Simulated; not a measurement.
## Liquid Al2O3 at 2500 K (125 atoms): a reference run and its variants

Density of this cell: 2.81 g/cm³. The cell holds 125 atoms: 50 Al and 75 O. Cell: a = 11.463 Å, b = 11.463 Å, c = 11.463 Å, α = 90.0°, β = 90.0°, γ = 90.0°. 125 atoms (50 Al, 75 O) placed at random at 2.81 g/cm³, melted at 4500 K for 20 ps at fixed volume with the Morse and Coulomb pair potential with partial charges (Pedone, Malavasi, Menziani, Cormack and Segre, J. Phys. Chem. B 110, 11780 (2006)). Snapshot at the end of a hold of 20 ps at 2500 K and fixed volume. The starting density is a measured one.

Geometry: as built.

Reference run: Kohn-Sham DFT, PBE, PAW (set soft_2), plane waves, cutoff 420 eV, Γ point, fermi-dirac smearing of 0.215 eV.

```
r.m.s. force component                           : 2.151 eV/Å
pressure                                         : -0.2488 GPa
spacing of highest filled and lowest empty level : 1.377 eV
SCF cycles                                       : 11
time                                             : 14 s on 8 threads of Intel Xeon Platinum 8259CL at 2.50GHz (Skylake/Cascade Lake), shared host
```

**Question.** The same geometry is run again with each of these changes. How far do the results move, and how long does each run take?
- rPW86 exchange with PBE correlation+rVV10
- charge +1 (smearing 0.025 eV, spin polarised)
- cutoff 300 eV
- k-mesh 2×2×2
- own harder PAW set (930 eV)
- support functions high

Differences are against the plane-wave reference (Kohn-Sham DFT, PBE, PAW (set soft_2), plane waves), whose r.m.s. force component is 2.15 eV/Å. Energies are set beside the reference only for runs with its functional, potentials and electron count. The program adds a Pulay correction for the finite basis to its stress, so pressure follows the cutoff otherwise than in a code without one. Times are for 8 threads of Intel Xeon Platinum 8259CL at 2.50GHz (Skylake/Cascade Lake), shared host. The reference's time includes grids, which some other runs skip.

```
                                          run  Δ force, r.m.s. (meV/Å)  share of r.m.s. force (%)  Δ energy (meV/atom)  Δ pressure (GPa)  Δ gap (eV)  cycles     time  host memory (GiB)
                                    reference                        -                          -                    -                 -           -      11     14 s                2.2
    rPW86 exchange with PBE correlation+rVV10                     45.8                       2.13                    -             0.091     -0.0786      11     27 s                2.7
charge +1 (smearing 0.025 eV, spin polarised)                      134                       6.23                    -                 -           -      39     54 s                3.5
                                cutoff 300 eV                     57.4                       2.67                  270            0.0558     -0.0224      11     11 s                1.6
                                 k-mesh 2×2×2                     10.6                      0.494                -1.30           -0.0135           -      11  2.1 min                 12
                  own harder PAW set (930 eV)                     8.72                      0.405                    -            0.0828       0.013      14     70 s                7.6
                       support functions high                    0.858                     0.0399                -4.67            0.0014      5.0e-4      20    9 min                 13
```

Among the changes of functional, dispersion, potentials or spin set against this reference, rPW86 exchange with PBE correlation+rVV10 moves the forces most, by 46 meV/Å r.m.s. (2.1 %). Among numerical settings the force difference runs from 0.86 meV/Å (support functions high) to 57 meV/Å (cutoff 300 eV). At 125 atoms the run with support functions high takes roughly 40 times the time of plane waves (whose run also made extra analyses, so the like-for-like ratio is larger), in 20 SCF cycles against 11. In energy the support functions at preset levels lie below plane waves at 420 eV. Their grid holds more waves than that cutoff, so part of the difference is likely the reference's own basis error. 

[Logs are printed without paths, hosts, clocks, repeated set-up lines and the standing remarks that a program may print on its own settings, such as how far it seeks lower states.]

[Hosts, paths, dates, database ids (printed as entryN), source tags and the programs' standing remarks are cut or masked in the printed files.]
